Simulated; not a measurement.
# Relaxing K2LiAlF6(110) slab with NH3 (100 atoms), part 2 of 2

Wanted: the relaxed structure of K2LiAlF6(110) slab with NH3 (100 atoms) and its electronic structure.

Kohn-Sham DFT, PBE+D3(BJ), PAW (set soft_2), plane waves.

So far. Step 3 (Relaxation): The relaxation changed the energy by -66.3 meV/atom, and atoms moved by 0.36 Å r.m.s., 1.6 Å at most.

## 4. Distances and neighbours after relaxation

Bonds before and after, by the cutoffs listed below:

| pair | bonds before | bonds after | mean before (Å) | mean after (Å) | spread before (Å) | spread after (Å) |
| --- | --- | --- | --- | --- | --- | --- |
| F-K | 168 | 168 | 2.776 | 2.781 | 0.044 | 0.046 |
| F-Al | 48 | 48 | 1.811 | 1.834 | 0.046 | 0.030 |
| F-Li | 40 | 40 | 2.115 | 2.082 | 0.046 | 0.070 |
| K-N | 3 | 3 | 2.263 | 2.889 | 0.016 | 0.014 |
| H-N | 15 | 15 | 1.015 | 1.024 | 0.037 | 0.003 |
| Li-N | 2 | 2 | 1.629 | 2.120 | 0.023 | 0.002 |

Normalised to the volume that the atoms fill. g(r), total and by pair (bins of 0.2 Å):

| r (Å) | total | F-F | F-K | F-H | F-Al | F-Li | F-N |
| --- | --- | --- | --- | --- | --- | --- | --- |
| 1.00 | 1.54 | 0.00 | 0.00 | 0.00 | 0.00 | 0.00 | 0.00 |
| 1.20 | 0.00 | 0.00 | 0.00 | 0.00 | 0.00 | 0.00 | 0.00 |
| 1.40 | 0.00 | 0.00 | 0.00 | 0.00 | 0.00 | 0.00 | 0.00 |
| 1.60 | 0.61 | 0.00 | 0.00 | 0.00 | 0.00 | 0.00 | 0.00 |
| 1.80 | 1.53 | 0.00 | 0.00 | 0.00 | 19.88 | 0.00 | 0.00 |
| 2.00 | 0.71 | 0.00 | 0.00 | 0.35 | 0.38 | 8.18 | 0.00 |
| 2.20 | 0.52 | 0.00 | 0.00 | 0.65 | 0.00 | 4.89 | 0.00 |
| 2.40 | 0.04 | 0.00 | 0.00 | 0.00 | 0.00 | 0.00 | 0.00 |
| 2.60 | 1.94 | 6.72 | 0.90 | 0.23 | 0.00 | 0.00 | 0.00 |
| 2.80 | 2.49 | 0.40 | 14.48 | 0.00 | 0.00 | 0.00 | 0.82 |
| 3.00 | 1.10 | 3.47 | 0.00 | 0.66 | 0.00 | 0.00 | 1.81 |
| 3.20 | 0.13 | 0.00 | 0.00 | 0.15 | 0.00 | 0.00 | 0.00 |
| 3.40 | 1.25 | 0.00 | 0.00 | 0.33 | 0.00 | 0.00 | 0.00 |
| 3.60 | 0.48 | 0.77 | 0.00 | 0.65 | 0.00 | 0.00 | 0.68 |
| 3.80 | 0.58 | 0.51 | 0.00 | 1.04 | 0.00 | 0.00 | 0.00 |
| 4.00 | 1.01 | 1.75 | 0.00 | 0.23 | 0.00 | 0.00 | 0.27 |
| 4.20 | 0.62 | 0.43 | 0.00 | 0.04 | 0.00 | 4.10 | 1.56 |
| 4.40 | 1.57 | 0.00 | 0.00 | 0.54 | 8.96 | 7.91 | 0.00 |
| 4.60 | 0.67 | 0.04 | 2.31 | 0.39 | 1.30 | 0.07 | 0.00 |
| 4.80 | 2.15 | 5.46 | 4.47 | 0.52 | 0.00 | 0.00 | 0.68 |
| 5.00 | 0.72 | 0.35 | 2.53 | 0.73 | 0.00 | 0.00 | 1.01 |
| 5.20 | 0.20 | 0.00 | 0.00 | 0.39 | 0.00 | 0.00 | 0.90 |
| 5.40 | 0.40 | 0.38 | 0.00 | 0.67 | 0.00 | 0.00 | 0.08 |
| 5.60 | 1.43 | 2.92 | 0.00 | 0.62 | 0.00 | 0.40 | 0.57 |
| 5.80 | 0.84 | 0.00 | 0.00 | 0.71 | 5.06 | 2.55 | 1.49 |
| 6.00 | 0.76 | 0.42 | 0.02 | 0.44 | 2.09 | 4.46 | 0.19 |
| 6.20 | 1.46 | 2.17 | 4.73 | 0.51 | 0.04 | 0.07 | 1.11 |
| 6.40 | 0.69 | 0.72 | 0.21 | 0.48 | 0.00 | 0.00 | 0.72 |

Bonds by pair of elements; cutoffs follow the first minimum of g(r), held within bounds set by covalent radii, and pairs that aren't listed don't count as bonded:

```
pair A-B  cutoff (Å)  bonds  mean length (Å)  spread (Å)  shortest (Å)  B about A  A about B
     F-K        3.27    168             2.78       0.046          2.62        3.5       10.5
    F-Al        2.27     48             1.83        0.03          1.76          1          6
    F-Li        2.46     40             2.08        0.07          1.92      0.833          5
     K-N        3.33      3             2.89       0.014          2.87      0.188        0.6
     H-N        1.27     15             1.02       0.003          1.02          1          3
    Li-N        2.52      2             2.12       0.002          2.12       0.25        0.4
```

How many atoms have how many bonded neighbours:

```csv
element,mean,1,3,4,5,6,9,10,12
Al,6,0,0,0,0,8,0,0,0
F,5.33,0,8,0,8,32,0,0,0
H,1,15,0,0,0,0,0,0,0
K,10.7,0,0,0,0,0,5,3,8
Li,5.25,0,0,2,2,4,0,0,0
N,4,0,0,5,0,0,0,0,0
```

Bond angles (no mean is given where the spread exceeds 20°):

| angle | count | mean (°) | spread (°) |
| --- | --- | --- | --- |
| K-F-K | 224 | - | - |
| Al-F-K | 168 | 92.7 | 1.6 |
| K-F-Li | 152 | 87.3 | 1.9 |
| F-Al-F | 120 | - | - |
| F-Li-F | 84 | - | - |

Bond length by coordination (bonds to H left out):

```csv
element,coordination,atoms,mean bond length (Å)
F,3,8,2.42
F,5,8,2.45
F,6,32,2.51
K,9,5,2.77
K,10,3,2.79
K,12,8,2.79
Li,4,2,2.10
Li,5,2,2.03
Li,6,4,2.10
```

First main peaks of g(r), for some of the pairs, lie near 2.59 Å (F-F), 2.78 Å (F-K), 1.83 Å (F-Al), 2.08 Å (F-Li) and 2.93 Å (F-N). With the cutoffs above, all Al atoms have 6, 67 % of F atoms have 6, all H atoms have 1 and 50 % of K atoms have 12 bonded neighbours.

## 5. Single point at the relaxed geometry

One more single point at the end of the walk gives the fuller output and checks the residual forces.

Contents of input.yaml:

```yaml
crystal:
  lattice:
    - [7.842, 0.0, 0.0]
    - [0.0, 11.09026, 0.0]
    - [0.0, 0.0, 28.281]
  atoms:
    - { symbol: K, position: [0.24752, 0.75126, 0.32921] }
    - { symbol: K, position: [0.24888, 0.24601, 0.32873] }
    - { symbol: K, position: [0.75311, 0.49947, 0.42762] }
    - { symbol: K, position: [0.75336, 0.00071, 0.42772] }
    [... 90 atom lines left out ...]
    - { symbol: H, position: [0.66763, 0.57537, 0.72251] }
    - { symbol: H, position: [0.67157, 0.43022, 0.72312] }
    - { symbol: "N", position: [0.25244, 0.49982, 0.72919] }
    - { symbol: H, position: [0.33217, 0.42725, 0.72522] }
    - { symbol: H, position: [0.33158, 0.57271, 0.72518] }
    - { symbol: H, position: [0.20999, 0.4999, 0.76328] }
kpoints:
  mp_grid: { grid: [2, 1, 1] }
hamiltonian:
  xc: pbe
  dispersion: d3bj
scf:
  occupations: { method: fermi_dirac, width: 0.05 }
output:
  forces: true
  populations: intrinsic
  dos:
    method: { smearing: { sigma: 0.08 } }
    de: 0.1
    projected:
      site_lists:
        Al: [Al]
        F: [F]
        H: [H]
        K: [K]
        Li: [Li]
        slab: [0, 1, 2, 3, 4, 5, 6, 7, 8, 9, 10, 11, 12, 13, 14, 15, 16, 17, 18, 19, 20, 21, 22, 23, 24, 25, 26, 27, 28, 29, 30, 31, 32, 33, 34, 35, 36, 37, 38, 39, 40, 41, 42, 43, 44, 45, 46, 47, 48, 49, 50, 51, 52, 53, 54, 55, 56, 57, 58, 59, 60, 61, 62, 63, 64, 65, 66, 67, 68, 69, 70, 71, 72, 73, 74, 75, 76, 77, 78, 79]
        NH3_adsorbates: [80, 81, 82, 83, 84, 85, 86, 87, 88, 89, 90, 91, 92, 93, 94, 95, 96, 97, 98, 99]
  eigenvalues: true
  write_density: true
  write_potential: true
  volumetric_format: npy
  elf: true
```

The run is started by

```console
$ dft run input.yaml --threads 4 --pin off --max-ram 8192MiB --backend cpu --events-out ev --progress --plain --runs-dir out
```

Numbers of over 12 decimals in the logs are rounded to 6 here.

The log of the run:

```text
[...]
Crystal: 100 atoms, lattice volume = 2459.593 Å³
Basis set: ecut = 420 eV, 48101 PW (Γ), exchange–correlation on 108×150×384 points (8 copies of the dense FFT grid, shifted against one another)
Bands: 384, of which v1, the nominal top of the filled ones, is band 284 counted from 1 (283 counted from 0)
Symmetry: 1 space group operations
[...]
k-points: 2
[...]
SCF iter   1: F=—  HF=-71635.817153 eV  |F-HF|=—  |Δ(HF+E_count)|=         —  Δρ=1.59e-3  dr2=1.69e-1  ethr=1.77e-3  ⟨swp⟩=6.0  Hψ=3383  notcnv=0  defer=140
[...]
SCF iter   9: F=-71635.771015 eV  HF=-71635.771015 eV  |F-HF|=6.33e-9  |Δ(HF+E_count)|=   3.62e-8  Δρ=6.38e-7  dr2=4.76e-9  ethr=1.76e-11  ⟨swp⟩=10.0  Hψ=4801  notcnv=0
SCF 1 converged in 9 iterations: F = -71635.771015 eV  dr2 = 4.76e-9
[...]
WARN: The output density's exchange-correlation potential varies sharply where the density is thin. Do not read a vacuum level from v_tot or v_xc, or from such a field of the output density. On a cell that repeats whose density bears no net charge and no dipole along the vacuum's axis use v_es (v_loc + v_h of the components); [...]
SCF converged after 9 iterations
Free energy (F): -71635.771015 eV
[...]
Internal energy: -71635.771015 eV  (E = F + TS)
E sigma→0 (E₀):  -71635.771015 eV
Fermi energy:    0.601556 eV
[...]
--- Forces (eV/Å), atoms counted from 1 ---
  atom   1  K     -0.69050610     0.00376326    -0.61942519
  atom   2  K     -0.80332866     0.10690624    -0.57872878
  atom   3  K     -0.00014306     0.00021015     0.00014933
  atom   4  K     -0.00016667     0.00012563     0.00039022
  atom   5  K      0.80229744    -0.06322607    -0.57996235
  atom   6  K      0.80741344     0.14778362    -0.62318268
  atom   7  K     -0.00092034    -0.00041844     0.00033370
  atom   8  K      0.00087917     0.00082664     0.00013918
  atom   9  Li     0.00060783     0.00114176    -0.00029329
  atom  10  Li     0.00099036    -0.00115088     0.00055604
  atom  11  Li     0.04907535    -0.14433339     0.96574684
  atom  12  Li     0.03999339     0.00697423     0.86627687
  atom  13  Al    -0.27604464     0.61673838    -3.49876025
  atom  14  Al    -0.00162424    -0.00357193     0.00281530
[...]
atom  99  H     -0.00724437    -0.00373113    -0.00038639
  atom 100  H      0.00491571    -0.00221429     0.00425400
  max |Σ_I F_I| component: 4.73e-4 eV/Å
--- Band table (eV) ---
[...]
--- intrinsic populations: 100 sites ---
  site symbol       q [e]
     0      K      8.0867
     1      K      8.0899
     2      K      8.1128
[...]
99      H      0.7073
  spilling = 0.000000 (of n_electrons = 568.000000)
```

Run time: 99 s. Hardware: 4 threads of Arm Neoverse V2, shared host; peak memory 5 GiB; 6.4 min of CPU time.

The program notes that the exchange-correlation potential is rough where the density is thin.

Numbers from this run:

* free energy: -71635.7710 eV
* free energy per atom: -716.3577 eV/atom
* SCF cycles: 9
* r.m.s. force component: 0.4352 eV/Å
* longest force: 4.313 eV/Å
* Fermi energy: 0.6016 eV
* gap (highest filled to lowest empty level): 3.5 eV

Neighbours are counted within 3.27 Å (F-K), 2.27 Å (F-Al), 2.46 Å (F-Li), 3.33 Å (K-N), 1.27 Å (H-N), 2.52 Å (Li-N), the cutoffs taken from the relaxation.

Length of the force by element and coordination:

```csv
element,coordination,atoms,mean length of the force (eV/Å),spread,least,most
Al,all,8,0.989,1.71,0.0031,4.31
F,all,48,0.339,0.548,3.0e-4,1.77
F,3,8,0.563,0.604,0.0049,1.46
F,5,8,0.785,0.793,0.0026,1.77
F,6,32,0.171,0.334,3.0e-4,1.15
H,all,15,0.0041,0.002,0.001,0.0082
K,all,16,0.249,0.426,3.0e-4,1.03
K,9,5,0.791,0.392,0.0096,1.03
K,10,3,0.0074,0.004,0.0032,0.0128
K,12,8,9.0e-4,4.0e-4,3.0e-4,0.0014
Li,all,8,0.233,0.399,0.0011,0.978
Li,4,2,0.922,0.0552,0.867,0.978
Li,5,2,0.0055,0,0.0055,0.0056
Li,6,4,0.0015,4.0e-4,0.0011,0.0021
N,all,5,0.0052,0.0022,0.0025,0.0089
```

Intrinsic-atomic-orbital charges by element and coordination:

```
element  coordination  atoms  mean charge (e)  spread   least    most
     Al           all      8             1.36  0.0067    1.35    1.37
      F           all     48           -0.661  0.0089  -0.678  -0.643
      F             3      8           -0.659  0.0128  -0.678  -0.643
      F             5      8           -0.668  0.0041  -0.677  -0.664
      F             6     32           -0.660  0.0077  -0.674  -0.652
      H           all     15            0.297  0.0031   0.293   0.303
      K           all     16            0.895  0.0109   0.885   0.913
      K             9      5            0.911  0.0014   0.910   0.913
      K            10      3            0.887  0.0014   0.885   0.888
      K            12      8            0.888  5.0e-4   0.887   0.889
     Li           all      8            0.808  0.0226   0.786   0.848
     Li             4      2            0.846  0.0017   0.844   0.848
     Li             5      2            0.786  1.0e-4   0.786   0.786
     Li             6      4            0.800  3.0e-4   0.799   0.800
      N           all      5           -0.874  0.0157  -0.895  -0.855
```

By region:

```
        region  atoms  mean length of the force (eV/Å)  net charge (e)
          slab     80                            0.375           -0.09
NH3 adsorbates     20                            0.004            0.09
```

States in the cell by windows of 1 eV, zero at the Fermi level; the larger projections on atomic orbitals stand beside the total:

```
from (eV)  to (eV)  total  slab   F p  NH3 adsorbates
      -10       -9    0.1   0.1   0.1             0.0
       -9       -8   24.5  10.8   8.9            13.4
       -8       -7   35.4  29.4  26.2             5.7
       -7       -6   58.9  58.0  55.0             0.3
       -6       -5   89.2  88.0  86.2             0.4
       -5       -4   73.6  72.4  71.7             0.8
       -4       -3   18.6   9.8   9.4             8.7
       -3       -2   15.7  15.4  15.1             0.2
       -2       -1    2.0   2.0   2.0             0.0
       -1        1    0.0   0.0   0.0             0.0
        1        2    1.0   0.2   0.0             0.5
        2        3    4.9   2.3   0.1             1.2
        3        4   12.5   5.2   0.2             2.3
        4        5   16.0   5.1   0.3             2.1
```

The curve was stored every 0.100 eV, coarse against its broadening of 0.08 eV, so these counts are rough.

Between -26 and -10 eV lie 202 more states.

The stored curve holds about 520 of the 568 electrons; the rest, give or take the few that broadening carries across the Fermi level, lie in deeper levels below its range.

Not all projections were asked for or kept, so they needn't add up to the total.

The levels nearest the highest filled one (over half full), pooled over k-points and spins:

```csv
level less the highest filled one (eV),occupation
-0.54,2
-0.537,2
-0.462,2
-0.461,2
-5.0e-4,2
0,2
3.50,0
4.00,0
4.04,0
4.21,0
4.39,0
4.68,0
```

Planar average of the electrostatic potential energy along the normal, with the Fermi level as zero, after a running mean with a triangular window 4 Å wide at its base:

| height (Å) | potential energy (eV) |
| --- | --- |
| 0.0 | 3.83 |
| 0.7 | 3.96 |
| 1.6 | 4.11 |
| 2.4 | 4.23 |
| 3.2 | 4.38 |
| 4.0 | 4.51 |
| 4.9 | 4.65 |
| 5.6 | 4.73 |
| 6.5 | 4.33 |
| 7.2 | 3.03 |
| 8.1 | -0.07 |
| 8.8 | -2.56 |
| 9.6 | -3.62 |
| 10.5 | -3.49 |
| 11.2 | -3.50 |
| 12.1 | -4.04 |
| 12.8 | -3.53 |
| 13.7 | -3.40 |
| 14.4 | -3.68 |
| 15.3 | -3.72 |
| 16.1 | -3.43 |
| 16.9 | -3.45 |
| 17.7 | -3.63 |
| 18.6 | -2.29 |
| 19.3 | -1.05 |
| 20.0 | -0.17 |
| 20.9 | 0.69 |
| 21.7 | 1.64 |
| 22.5 | 2.58 |
| 23.3 | 2.92 |
| 24.2 | 3.13 |
| 24.9 | 3.26 |
| 25.8 | 3.41 |
| 26.5 | 3.53 |
| 27.4 | 3.68 |
| 28.1 | 3.81 |

ELF in the ca plane at fractional y = 0.499, with atoms of K and Li and Al and F and N and H within 0.2 Å of it. It is the smooth field of the valence electrons, not physical close to the nuclei.

Values in units of 1e-1, 11 rows by 16 columns, each cell a mean:
```
0.2 0.6 1.2 0.6 0.3 0.8 0.3 0.7 1.0 0.6 0.3 0.8 0.4 3.4 2.2 0.9
0.1 1.9 7.2 2.9 2.9 7.7 2.2 3.9 6.8 1.1 4.8 6.8 2.0 9.0 7.7 7.7
0.1 4.5 6.9 4.9 5.6 7.5 4.6 6.0 7.0 2.6 7.9 7.9 2.8 6.8 7.1 9.4
0.2 3.4 6.4 2.6 3.9 8.2 3.0 3.7 6.1 1.1 7.1 7.9 1.2 5.1 6.2 5.1
0.1 0.5 2.9 0.4 0.3 1.7 0.2 0.5 2.6 0.2 1.3 1.7 0.1 1.4 2.4 0.9
0.0 0.3 8.8 1.3 0.2 0.1 0.2 1.9 7.7 0.2 0.1 0.1 0.2 0.1 0.3 0.1
0.1 1.2 2.3 0.6 0.9 3.7 0.6 0.7 1.7 0.2 2.6 3.6 0.2 2.3 3.7 1.5
0.2 4.1 7.6 4.0 4.8 8.3 4.0 4.8 7.3 1.7 7.5 8.1 2.0 5.4 6.2 5.7
0.1 3.8 7.0 4.8 5.3 7.8 4.4 5.8 6.9 2.4 7.6 8.1 3.0 8.0 7.8 9.4
0.1 0.9 5.4 2.0 1.7 5.9 1.3 2.8 5.6 0.7 3.0 5.4 1.7 8.4 6.9 7.0
0.2 0.7 0.2 0.5 0.3 0.2 0.4 0.5 0.3 0.6 0.2 0.2 0.2 1.4 0.9 0.4
```
Columns run along c (16.0 Å, from fractional 0.24 to 0.81 of the cell), rows up along a (7.8 Å). Atoms in or near the plane, at fractional coordinates: K at (0.43, 0.75), K at (0.43, 0.25), Li at (0.33, 0.50), Al at (0.33, 0.01), F at (0.33, 0.77), F at (0.33, 0.24), K at (0.63, 0.74), K at (0.63, 0.26), Li at (0.53, 0.50), Al at (0.53, 0.00), F at (0.53, 0.77), F at (0.53, 0.23), N at (0.73, 0.75), H at (0.76, 0.78) and more.

Electrostatic potential energy in the ca plane at fractional y = 0.499, with atoms of K and Li and Al and F and N and H within 0.2 Å of it. With pseudopotentials it is smooth inside the atoms' cores, unlike the true potential.

Ten even steps from '0' (-45 eV) to '9' (4 eV), each cell a mean:
```
99999998667658999999999999999999999999999999
99999998765578999999999999999999999999999999
87668999876789998778899999999999999999999999
74125899841389986324799996466589999999999999
61002799810079984001589971011179999999999999
61002799831289983000489961015689999999999999
74225899986899986212689985358999999999999999
98778999999999998667899998899999999999999999
99999999987789999989999999999999999999999999
99999999853379999999999999999999999999999999
99999999851269999999999999999999999999999999
99999999875589999999999999999999999999999999
98889999998899999888999999999999999999999999
86457899998999997435799997689999999999999999
72003799963599985101589972028999999999999999
61002799820179984000489960003589999999999999
72003799820179985202589983132179999999999999
86446899974689998656899999787789999999999999
98888999876689999888999999999999999999999999
99999998656568999999999999999999999999999999
99999998668757999999999999999999999999999999
```
Columns run along c (16.0 Å, from fractional 0.40 to 0.96 of the cell; values clipped at the 3rd and 97th percentile), rows up along a (7.8 Å). Atoms in or near the plane, at fractional coordinates: K at (0.43, 0.75), K at (0.43, 0.25), K at (0.63, 0.74), K at (0.63, 0.26), Li at (0.53, 0.50), Al at (0.53, 0.00), F at (0.53, 0.77), F at (0.53, 0.23), N at (0.73, 0.75), H at (0.76, 0.78), N at (0.73, 0.25), H at (0.76, 0.21).

Mean intrinsic-atomic-orbital charges: Al +1.36, F -0.66, H +0.30, K +0.90, Li +0.81, N -0.87 e. The potential slopes across the vacuum by 0.17 eV/Å: the slab bears a dipole, and with periodic images along the normal there is no flat vacuum level to read.

The surroundings of F71, which has 3 bonded neighbours where the commonest count for F is 6, nearest first, numbered as they follow in the input and with coordinates relative to it.

```csv
atom,x,y,z,distance (Å),bonds,intrinsic-atomic-orbital charge (e),Fx,Fy,Fz (eV/Å)
F71,0.00,0.00,0.00,0.00,3,-0.64,0.00,0.00,0.00
Al55,-0.01,-1.29,-1.24,1.79,6,1.37,-0.01,-0.01,0.00
H96,1.33,0.70,1.51,2.13,1,0.30,0.00,0.00,0.00
H98,-1.33,0.67,1.57,2.16,1,0.30,0.00,0.00,0.00
F69,-0.03,-2.59,-0.01,2.59,3,-0.65,0.00,0.01,0.00
F70,-0.01,0.01,-2.59,2.59,6,-0.67,0.00,0.00,0.01
F74,1.83,-1.30,-1.35,2.62,5,-0.67,0.00,0.00,0.00
F73,-1.86,-1.28,-1.35,2.63,5,-0.66,0.00,0.00,0.00
K44,1.87,1.49,-1.22,2.69,10,0.89,0.00,0.00,-0.01
K48,-1.92,1.48,-1.19,2.70,10,0.89,0.00,0.00,0.00
```

The column of bonds counts only the pairs F-K within 3.27 Å, F-Al within 2.27 Å, F-Li within 2.46 Å, K-N within 3.33 Å, H-N within 1.27 Å, Li-N within 2.52 Å; other neighbours, such as metal atoms beside each other in a compound, aren't counted, and periodic images can show an atom twice.

## 6. Results

```
energy change in the relaxation                  : -66.32 meV/atom
r.m.s. displacement                              : 0.356 Å
largest displacement                             : 1.615 Å
free energy per atom                             : -716.3577 eV/atom
r.m.s. force component                           : 0.4352 eV/Å
gap (highest filled to lowest empty level) : 3.5 eV
wall time of the 3 DFT runs                      : 11 min
```

Relaxation lowers the energy by 66.3 meV/atom and moves atoms by 0.36 Å r.m.s.; the r.m.s. force component goes from 0.99 to 0.44 eV/Å, held atoms included. By the final cutoffs no bond was broken or made. First to last step the energy falls by 6.632 eV; the largest move, 1.62 Å, is that of H84. The F-Li bonds go from 2.115 Å (spread 0.046) to 2.082 Å (spread 0.070). With the cutoffs above, all Al atoms have 6, 67 % of F atoms have 6, all H atoms have 1 and 50 % of K atoms have 12 bonded neighbours. Between filled and empty levels lie 3.50 eV on the run's k-points; the mesh holds the band edges only if they fold onto it, so the gap at this level can be narrower or closed, and states at the surface or the caps may set it.

**Limits.** The slab bears a dipole and has periodic images along its normal, so a spurious field crosses the vacuum. 24 atoms were held in place, and force statistics include the forces on them.

[Logs are printed without paths, hosts, clocks, repeated set-up lines and the standing remarks that a program may print on its own settings, such as how far it seeks lower states.]

[Hosts, paths, dates, database ids (printed as entryN), source tags and the programs' standing remarks are cut or masked in the printed files.]
